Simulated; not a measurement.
**Simulated XPS, UPS and emission spectra of PtSb2**

What would valence photoemission of PtSb2 look like, and what sets its shape?

Program: an electronic-structure code. Level of theory: DFT, PBE, plane-wave PAW, default files, scalar-relativistic, in the first sound run; inputs show where later runs differ. Results are calculated unless marked as measured.

**1. Starting point**

The structure is cubic, space group Pa-3 (No. 205). Conventional cell: a = 6.442 Å, b = 6.442 Å, c = 6.442 Å, α = 90.00°, β = 90.00°, γ = 90.00°. Nearest to Pt lie 6 Sb at 2.67 Å. Sb has 3 Pt at 2.67 Å and 1 Sb at 2.78 Å nearest. Farther neighbours are not listed.

**2. The base run**

The base run gives the projected DOS, from which the spectra are built. The DOS is taken on a denser mesh than the density.

Contents of input.yaml:

```yaml
crystal:
  lattice:
    - [6.4423, 0.0, 0.0]
    - [0.0, 6.4423, 0.0]
    - [0.0, 0.0, 6.4423]
  atoms:
    - { symbol: Pt, position: [0.0, 0.5, 0.5] }
    - { symbol: Pt, position: [0.5, 0.5, 0.0] }
    - { symbol: Pt, position: [0.5, 0.0, 0.5] }
    - { symbol: Pt, position: [0.0, 0.0, 0.0] }
    - { symbol: Sb, position: [0.3753, 0.1247, 0.8753] }
    - { symbol: Sb, position: [0.1247, 0.8753, 0.3753] }
    - { symbol: Sb, position: [0.8753, 0.3753, 0.1247] }
    - { symbol: Sb, position: [0.6247, 0.6247, 0.6247] }
    - { symbol: Sb, position: [0.6247, 0.8753, 0.1247] }
    - { symbol: Sb, position: [0.8753, 0.1247, 0.6247] }
    - { symbol: Sb, position: [0.1247, 0.6247, 0.8753] }
    - { symbol: Sb, position: [0.3753, 0.3753, 0.3753] }
kpoints:
  mp_grid: { grid: [6, 6, 6] }
  band_path:
    path:
      - [[0.0, 0.0, 0.0], [0.0, 0.5, 0.0], [0.5, 0.5, 0.0], [0.0, 0.0, 0.0], [0.5, 0.5, 0.5], [0.0, 0.5, 0.0]]
      - [[0.5, 0.5, 0.5], [0.5, 0.5, 0.0], [0.5, 0.0, 0.0]]
    npoints: 12
scf:
  occupations: { method: fermi_dirac, width: 0.05 }
  n_extra_bands: 28
hamiltonian:
  xc: pbe
  pseudopotentials: { kind: paw }
output:
  forces: true
  stress: true
  dos:
    projected: true
    de: 0.05
    e_range: [-28, 12]
    nscf_kmesh: { grid: [8, 8, 8] }
  fatbands: true
```

Run with:

```sh
$ dft run input.yaml --threads 4 --pin off --max-ram 8192MiB --backend cpu --events-out ev --progress --plain --runs-dir out
```

Numbers of over 12 decimals in the logs are rounded to 6 here.

Log:

```text
scf.n_extra_bands = 28 over 96 filled bands (N_el = 192.0): the run solves 124 bands
Engine: dft, x86_64-unknown-linux-gnu
Pseudopotentials: kind: paw
Pseudopotential: Pt, paw, valence charge 18, recommended cutoff 420 eV (normal), Pt.paw
Pseudopotential: Sb, paw, valence charge 15, recommended cutoff 420 eV (normal), Sb.paw
Functional definition: PBE
  parameter kappa = 0.804
  parameter beta = 0.066725
  exchange = pbe_x(kappa = kappa, mu = beta*pi^2/3)
  correlation = pbe_c(beta = beta)
Crystal: 12 atoms, lattice volume = 267.376 Å³
Basis set: ecut = 420 eV, 5185 PW (Γ), exchange–correlation on 90×90×90 points (8 copies of the dense FFT grid, shifted against one another)
Bands: 124, of which v1, the nominal top of the filled ones, is band 96 counted from 1 (95 counted from 0)
Symmetry: 24 space group operations
Space group: Pa-3 (ITA 205), of the structure as read, at distance tolerance 6.4e-5 Å
k-points: 24 of 216
Non-local potential: Pt, projectors of the file, l = 0: 3, l = 1: 2, l = 2: 2, l = 3: 1
Non-local potential: Sb, projectors of the file, l = 0: 2, l = 1: 2, l = 2: 2, l = 3: 2
PAW form: soft (Blöchl's): semilocal exchange-correlation on the pseudo side does not see the compensation charge
PAW one-centre angular grid: Pt, 590 points (default); XC on 64 Gauss nodes
PAW one-centre angular grid: Sb, 590 points (default); XC on 64 Gauss nodes
Initial density: superposition of atomic densities (neutral atoms: chi_scale 0, normalization atom), corrected by the library's trained network
Initial wavefunctions: pseudopotential atomic-orbital guess
Functional: x = pbe(κ = 0.804, μ = 0.219515), c = pbe(β = 0.066725)
SCF iter   1: F=—  HF=-101973.319496 eV  |F-HF|=—  |Δ(HF+E_count)|=         —  Δρ=3.44e-3  dr2=4.29e-2  ethr=1.77e-3  ⟨swp⟩=5.9  Hψ=11375  notcnv=0  defer=217
preconditioner: auto → Kerker (q_TF=auto, 2.582 Å⁻¹)  [metal: Δε(μ)=0.029 eV  Ē_g=9.955 eV  σ=0.050 eV  W_gap=0.14  n_scr=80 (ndim 8)  ℏωp=20.3 eV  f_vac=0.000  D(μ)=1.32/eV (n_scr^D=0)]
SCF iter   2: F=—  HF=-101973.313868 eV  |F-HF|=—  |Δ(HF+E_count)|=   5.63e-3  Δρ=1.27e-3  dr2=3.09e-3  ethr=2.23e-5  ⟨swp⟩=2.0  Hψ=4370  notcnv=0  defer=316
SCF iter   3: F=—  HF=-101973.314382 eV  |F-HF|=—  |Δ(HF+E_count)|=   5.15e-4  Δρ=7.24e-4  dr2=1.33e-3  ethr=1.61e-6  ⟨swp⟩=1.1  Hψ=2603  notcnv=0  defer=316
SCF iter   4: F=—  HF=-101973.314527 eV  |F-HF|=—  |Δ(HF+E_count)|=   1.45e-4  Δρ=1.53e-4  dr2=8.14e-5  ethr=6.92e-7  ⟨swp⟩=2.0  Hψ=3503  notcnv=0  defer=316
SCF iter   5: F=—  HF=-101973.314396 eV  |F-HF|=—  |Δ(HF+E_count)|=   1.32e-4  Δρ=3.20e-5  dr2=3.19e-6  ethr=4.24e-8  ⟨swp⟩=2.0  Hψ=3510  notcnv=0  defer=316
SCF iter   6: F=—  HF=-101973.314396 eV  |F-HF|=—  |Δ(HF+E_count)|=   6.51e-7  Δρ=1.19e-5  dr2=3.47e-7  ethr=1.66e-9  ⟨swp⟩=2.0  Hψ=4471  notcnv=0  defer=316
SCF iter   7: F=-101973.314396 eV  HF=-101973.314396 eV  |F-HF|=4.51e-10  |Δ(HF+E_count)|=   1.74e-7  Δρ=2.94e-6  dr2=2.58e-8  ethr=5.21e-11  ⟨swp⟩=12.1  Hψ=15014  notcnv=0
SCF 1 converged in 7 iterations: F = -101973.314396 eV  dr2 = 2.58e-8
  greatest PAW one-centre occupation: 1.000 electrons in one spin orbital (limit 2), on the Pt atom at site 3 (counted from 0), in its partial waves of l = 0
NSCF: frozen V_eff on 86 k-points
NSCF: frozen V_eff on 45 k-points
SCF converged after 7 iterations
Free energy (F): -101973.314396 eV
Harris-Foulkes:  -101973.314396 eV  (|F-HF|=4.51e-10)
Internal energy: -101973.302759 eV  (E = F + TS)
E sigma→0 (E₀):  -101973.308578 eV
Entropy (-TS):   -0.011637 eV (-0.970 meV/atom)
Fermi energy:    14.643795 eV
--- Per-component energies (eV) ---
  E_band       = -1979.551871
  E_kinetic    = 4223.786595
  E_local      = -19596.702144  (includes V_loc(G=0)·N_el)
  E_nonlocal   = 3702.430295
  E_hartree    = 8409.864058
  E_xc         = -2164.534944
  E_vxc        = -1995.389272  (∫ρ·V_xc dr)
  E_paw        = -74432.027678  (= ΣΔE_a)
  E_vpaw       = -5133.403436  (= ΣTr[D̂ρ^β])
  E_aug_tail   = 0.000766  (compensation charges beyond the density's cutoff)
  E_ewald      = -22116.119709
  E_smearing   = -0.011637  (= −TS)
  E_closure    = -0.000000  (closes the sum)
  Σ components = -101973.314396   (vs F -101973.314396, Δ=0.00e0)
--- Forces (eV/Å), atoms counted from 1 ---
  atom   1  Pt     0.00000000    -0.00000000    -0.00000000
  atom   2  Pt     0.00000000    -0.00000000    -0.00000000
  atom   3  Pt     0.00000000    -0.00000000     0.00000000
  atom   4  Pt     0.00000000    -0.00000000     0.00000000
  atom   5  Sb    -0.07056362     0.07056362    -0.07056362
  atom   6  Sb     0.07056362    -0.07056362    -0.07056362
  atom   7  Sb    -0.07056362    -0.07056362     0.07056362
  atom   8  Sb     0.07056362     0.07056362     0.07056362
  atom   9  Sb     0.07056362    -0.07056362     0.07056362
  atom  10  Sb    -0.07056362     0.07056362     0.07056362
  atom  11  Sb     0.07056362     0.07056362    -0.07056362
  atom  12  Sb    -0.07056362    -0.07056362    -0.07056362
  max |Σ_I F_I| component: 9.71e-17 eV/Å
--- Stress (GPa, compression-positive) ---
        6.162652      -0.000000       0.000000
       -0.000000       6.162652       0.000000
        0.000000       0.000000       6.162652
  P = ⅓ Tr σ = 6.1627 GPa (61.627 kbar)
--- Band table (eV; the first three rows and the last of 24) ---
  k-point 0: bands = [... 92 lower, 12.7988, 14.0642, 14.0642, 14.0642, 14.6255, 14.6255, 14.6255, 15.5350, ... 24 higher]
  k-point 1: bands = [... 92 lower, 12.6532, 13.8645, 13.8665, 14.5842, 14.7197, 14.7760, 14.7855, 15.6847, ... 24 higher]
  k-point 2: bands = [... 92 lower, 13.3683, 13.4540, 13.8419, 14.3430, 15.0559, 15.0765, 15.2972, 16.1419, ... 24 higher]
  k-point 23: bands = [... 92 lower, 13.9302, 13.9302, 13.9302, 13.9302, 14.5992, 14.5992, 14.5992, 14.5992, ... 24 higher]
```

Wall time 65 s (4 threads of AMD EPYC 7B13 (Zen 3), shared host); peak memory 1.8 GiB.

In the SCF lines HF is the Harris–Foulkes energy and dr2 the Hartree energy of the density residual, in eV; the loop may stop once dr2 is under the threshold and the program's other checks hold. Hψ counts applications of the Hamiltonian.

Numbers from this step:

```
free energy                                    : -101973.3144 eV
energy at zero smearing                        : -101973.3086 eV
smearing term TS                               : 0.01164 eV
Fermi energy                                   : 14.64 eV
symmetry operations                            : 24
pressure                                       : 6.163 GPa
zero of energy                                 : Fermi level
share of occupied states in no projected shell : 0.0126 of the occupied states in the window
DOS at the Fermi level                         : 0.2234 states/eV/cell
```

The electronic bands at the labelled points (eV, zero at the Fermi level; # counts the bands kept):

```
    point    #37    #38    #39    #40    #41    #42    #43    #44
        Γ  -1.84  -0.57  -0.57  -0.57  -0.01  -0.01  -0.01   0.90
  halfway  -1.59  -0.99  -0.86   0.05   0.22   0.27   0.35   1.23
        X  -1.49  -1.49  -0.69  -0.69   0.77   0.77   1.51   1.51
  halfway  -0.81  -0.81  -0.77  -0.77   0.96   0.96   1.32   1.32
        M  -0.78  -0.78  -0.78  -0.78   1.74   1.74   1.74   1.74
  halfway  -1.54  -1.20  -0.67  -0.13   0.46   0.69   0.90   1.72
        Γ  -1.84  -0.57  -0.57  -0.57  -0.01  -0.01  -0.01   0.90
  halfway  -1.80  -1.10  -0.62  -0.62   0.66   1.49   1.49   1.72
        R  -0.71  -0.71  -0.71  -0.71  -0.04  -0.04  -0.04  -0.04
  halfway  -1.26  -1.26  -0.90  -0.90   1.05   1.05   1.69   1.69
        X  -1.49  -1.49  -0.69  -0.69   0.77   0.77   1.51   1.51
jump to R  -0.71  -0.71  -0.71  -0.71  -0.04  -0.04  -0.04  -0.04
  halfway  -0.84  -0.84  -0.84  -0.84   0.87   0.87   0.87   0.87
        M  -0.78  -0.78  -0.78  -0.78   1.74   1.74   1.74   1.74
  halfway  -1.04  -1.04  -0.96  -0.96   0.98   0.98   1.60   1.60
       X1  -1.49  -1.49  -0.69  -0.69   0.77   0.77   1.51   1.51
```

Of the projections kept (Pt s, Pt d, Sb s, Sb p, not projected), the largest for each band there; the rest of the weight can lie on other orbitals:

```
point        #37        #38        #39        #40        #41        #42        #43        #44
    Γ  Sb p 0.76  Sb p 0.89  Sb p 0.89  Sb p 0.89  Pt d 0.44  Pt d 0.44  Pt d 0.44  Sb p 0.89
    X  Sb p 0.61  Sb p 0.61  Sb p 0.79  Sb p 0.79  Sb p 0.61  Sb p 0.61  Sb p 0.65  Sb p 0.65
    M  Sb p 0.78  Sb p 0.78  Sb p 0.78  Sb p 0.78  Sb p 0.61  Sb p 0.61  Sb p 0.61  Sb p 0.61
    Γ  Sb p 0.76  Sb p 0.89  Sb p 0.89  Sb p 0.89  Pt d 0.44  Pt d 0.44  Pt d 0.44  Sb p 0.89
    R  Sb p 0.90  Sb p 0.90  Sb p 0.90  Sb p 0.90  Pt d 0.44  Pt d 0.44  Pt d 0.44  Pt d 0.44
    X  Sb p 0.61  Sb p 0.61  Sb p 0.79  Sb p 0.79  Sb p 0.61  Sb p 0.61  Sb p 0.65  Sb p 0.65
```

The DOS has structure finer than the step of the table below, so its rows give means over 1 eV, whole bins alone (the curve runs from -14.3 to 7.67 eV). Peaks (eV: height): total -6.0: 18.2, -5.3: 24.9, -3.8: 25.8, -3.5: 39.2; Pt 5d -5.3: 13.6, -5.1: 11.7, -3.8: 22.2, -3.5: 35.6; Sb 5p -6.0: 9.90, -5.3: 9.69, -0.8: 9.79, 3.3: 8.13; Sb 5s -10.4: 7.00, -9.1: 8.00, -3.0: 0.992, 0.7: 0.974; Pt 6s -6.0: 2.10, -5.3: 0.925, 4.8: 1.92, 5.2: 2.10.

* holds the states left over by the projection beside any projected weight of its own. The DOS by E, zero at the Fermi level; means over each step; values in states/eV/cell:

```
E (eV)    total   Pt 5d    Sb 5p    Sb 5s   Pt 6s   Pt 6p*    Sb 4d
   -13    0.208  3.2e-4  0.00990    0.129  0.0682   6.2e-5   1.4e-5
   -12     1.77  0.0150    0.233     1.12   0.396  0.00433   4.3e-4
   -11     4.53   0.227    0.700     3.21   0.368   0.0208  0.00226
   -10     2.22   0.246    0.287     1.55   0.125  0.00860  0.00140
    -9     6.83   0.858    0.720     4.81   0.395   0.0411  0.00542
    -8    0.443  0.0417   0.0429    0.330  0.0247  0.00362   3.2e-4
    -7  0.00282  7.5e-5   9.9e-5  0.00257  3.4e-5   4.0e-5   1.2e-6
    -6     7.44    2.47     3.95    0.293   0.671   0.0408  0.00687
    -5     11.4    6.85     3.91    0.253   0.349   0.0572   0.0149
    -4     19.2    15.2     2.84    0.551   0.469    0.167   0.0251
    -3     10.3    6.76     2.51    0.616   0.256    0.156   0.0108
    -2     7.96    2.39     4.82    0.409   0.115    0.227  0.00723
    -1     6.57   0.770     5.09    0.261  0.0960    0.348  0.00459
     0     1.92   0.340     1.26    0.196  0.0236    0.105   8.8e-4
     1     5.23    1.18     2.96    0.745   0.113    0.227  0.00324
     2     5.44   0.910     3.59    0.445   0.164    0.320  0.00375
     3     7.19   0.817     5.04    0.318   0.375    0.629  0.00450
     4     5.36   0.352     3.77    0.195   0.440    0.603  0.00303
     5     5.56   0.121     2.21    0.228    1.56     1.44  0.00308
     6     5.67  0.0583    0.987   0.0746   0.619     3.93  0.00109
     7     7.44  0.0624    0.615   0.0443   0.265     6.45   5.6e-4
```

Sums over each group's atoms; a table of it gives point samples, which can step over narrow peaks. The DOS of the group by E, zero at the Fermi level; values in states/eV:

```
E (eV)  Pt1: Pt 5d  Sb5: Sb 5p  Sb5: Sb 5s  Pt1: Pt 6s  Sb5: Sb 4d
   -14           0           0           0           0           0
   -13           0      1.4e-4     0.00654     0.00381      2.9e-7
   -12      0.0119       0.229        1.11       0.408      4.0e-4
   -11       0.138       0.594        2.48       0.351     0.00177
   -10      0.0189      0.0319      0.0918      0.0280      1.4e-4
    -9        1.24        1.02        7.41       0.414     0.00751
    -8      0.0316      0.0344       0.291      0.0183      2.6e-4
    -7           0           0           0           0           0
    -6        3.30        6.16       0.511        1.27     0.00965
    -5        8.40        3.80       0.151       0.220      0.0173
    -4        16.1        3.58       0.689       0.476      0.0305
    -3        7.08        3.07       0.834       0.354      0.0130
    -2        3.29        5.89       0.536       0.142     0.00937
    -1       0.905        6.20       0.291       0.104     0.00555
     0       0.136       0.357      0.0693     0.00297      2.3e-4
     1        1.21        3.02       0.782       0.116     0.00333
     2       0.808        3.18       0.388       0.145     0.00318
     3       0.654        3.87       0.248       0.305     0.00354
     4       0.308        3.58       0.169       0.379     0.00275
     5       0.126        2.19       0.250        1.63     0.00313
     6      0.0650       0.967      0.0642       0.540      9.8e-4
     7      0.0775       0.762      0.0613       0.357      6.8e-4
```

This run's widths, added to any smearing of the DOS itself: Gaussian 0.3 eV, Lorentzian 0.1 eV plus 0.05 an eV of depth. Table of intensity by binding energy, zero at the Fermi level; values in % of the maximum within 13 eV:

```
binding energy (eV)  21.2 eV  100 eV  1486.7 eV  5414.7 eV  9251.7 eV
               -1.0    0.631   0.512      0.596      0.640      0.701
               -0.5    0.908   0.690      0.832      0.899      0.989
                0.0     2.57    1.41       2.09       2.35       2.69
                0.5     11.1    4.93       8.41       9.66       11.3
                1.0     18.7    9.06       14.5       16.4       18.8
                1.5     19.0    11.4       15.9       17.5       19.7
                2.0     29.2    21.1       25.9       27.8       30.2
                2.5     25.5    21.1       23.9       25.1       26.7
                3.0     47.8    45.0       47.2       48.6       50.6
                3.5     92.0    92.1       92.1       92.1       92.2
                4.0     83.6    81.5       83.0       83.7       84.7
                4.5     45.6    42.3       44.5       45.6       47.0
                5.0     47.6    42.7       45.5       46.4       47.6
                5.5     42.3    35.1       39.4       41.0       43.3
                6.0     25.5    19.4       23.4       25.3       28.0
                6.5     6.64    5.35       6.34       6.94       7.77
                7.0     2.79    2.55       2.97       3.39       3.98
                7.5     1.89    2.08       2.49       3.11       4.01
                8.0     1.91    2.68       3.35       4.64       6.49
                8.5     3.25    5.52       7.07       10.3       15.0
                9.0     6.11    11.1       14.4       21.4       31.5
                9.5     4.45    7.70       10.1       14.9       22.0
               10.0     2.58    4.65       6.18       9.25       13.7
               10.5     3.48    7.05       9.59       14.8       22.2
               11.0     2.28    5.39       7.63       12.0       18.4
               11.5        -    3.50       5.10       8.23       12.7
               12.0        -    2.30       3.41       5.58       8.71
               12.5        -    1.41       2.07       3.39       5.30
               13.0        -   0.736       1.04       1.65       2.52
               13.5        -   0.444      0.602      0.907       1.35
               14.0        -   0.321      0.424      0.618      0.897
```

Maxima picked by a test of local sharpness, so broad peaks and shoulders can be missing; peaks within 0.45 eV of a curve's cut are left out. Valence peaks, by row:

```
photon energy (eV)  binding energy (eV)  height (% of the maximum within 13 eV)  main shell  its share (%)
              21.2                  9.1                                   6.255       Pt 5d          72.52
              21.2                  5.2                                   51.01       Pt 5d           80.1
              21.2                 3.65                                     100       Pt 5d          95.05
              21.2                 2.05                                   29.66       Pt 5d           61.4
              21.2                 0.85                                   19.21       Sb 5p          70.34
               100                10.55                                    7.16       Sb 5s          64.04
               100                 9.05                                   11.31       Sb 5s          54.59
               100                 5.15                                   44.93       Pt 5d          94.38
               100                 3.65                                     100       Pt 5d          97.98
               100                  2.1                                   22.03       Pt 5d          87.03
              1487                 10.6                                   9.796       Sb 5s          67.53
              1487                  9.1                                   14.69       Sb 5s          60.16
              1487                 5.15                                   48.29       Pt 5d           85.5
              1487                 3.65                                     100       Pt 5d          95.42
              1487                  2.1                                   26.53       Pt 5d          70.36
              1487                  0.9                                   14.67       Sb 5p          55.31
              5415                 10.6                                   15.16       Sb 5s          76.84
              5415                  9.1                                   21.82       Sb 5s          71.34
              5415                  5.2                                   49.48       Pt 5d          81.52
              5415                 3.65                                     100       Pt 5d          93.83
              5415                  2.1                                   28.26       Pt 5d          64.96
              5415                  0.9                                   16.65       Sb 5p          57.33
              9252                 10.6                                   22.91       Sb 5s          82.67
              9252                  9.1                                   32.13       Sb 5s          78.75
              9252                  5.2                                   51.04       Pt 5d          77.04
              9252                 3.65                                     100       Pt 5d          91.47
              9252                 2.05                                   30.63       Pt 5d          57.23
              9252                 0.85                                   19.22       Sb 5p          59.64
```

Shapes are the site's partial DOS without matrix elements, which overweights lines from ligand s bands. Table of intensity, Pt L-beta5 by emission energy less the core level's binding energy, zero at the Fermi level; read off at these points:

emission energy less the core level's binding energy (eV), intensity, Pt L-beta5 (% of the unpolarised maximum) and a bar:
```
   -14.00        9.2 
   -13.50       10.3 
   -13.00       11.5 #
   -12.50       12.9 #
   -12.00       14.5 ##
   -11.50       16.4 ##
   -11.00       18.6 ###
   -10.50       21.1 ####
   -10.00       23.9 #####
    -9.50       27.1 ######
    -9.00       30.9 #######
    -8.50       35.3 #########
    -8.00       40.7 ##########
    -7.50       47.2 #############
    -7.00       54.9 ###############
    -6.50       63.8 ##################
    -6.00       73.4 #####################
    -5.50       82.9 ########################
    -5.00       91.2 ###########################
    -4.50       97.3 #############################
    -4.00       99.9 ##############################
    -3.92      100.0 ##############################
    -3.50       98.5 ##############################
    -3.00       93.3 ############################
    -2.50       85.1 #########################
    -2.00       75.5 ######################
    -1.50       65.6 ###################
    -1.00       56.2 ################
    -0.50       47.7 #############
     0.00       40.4 ##########
     0.50       34.2 ########
     1.00       29.1 #######
```

[end of part 1 of 3]

[Logs are printed without paths, hosts, clocks, repeated set-up lines and the standing remarks that a program may print on its own settings, such as how far it seeks lower states.]

[Hosts, paths, dates, database ids (printed as entryN), source tags and the programs' standing remarks are cut or masked in the printed files.]

[Maps of the electrostatic potential energy from the program leave out the sawtooth potential of an applied field or a dipole correction, so their vacuum need not be flat; work functions include it.]

[Peak lists hold at most the 14 tallest peaks of each spectrum; further lines can be left out.]
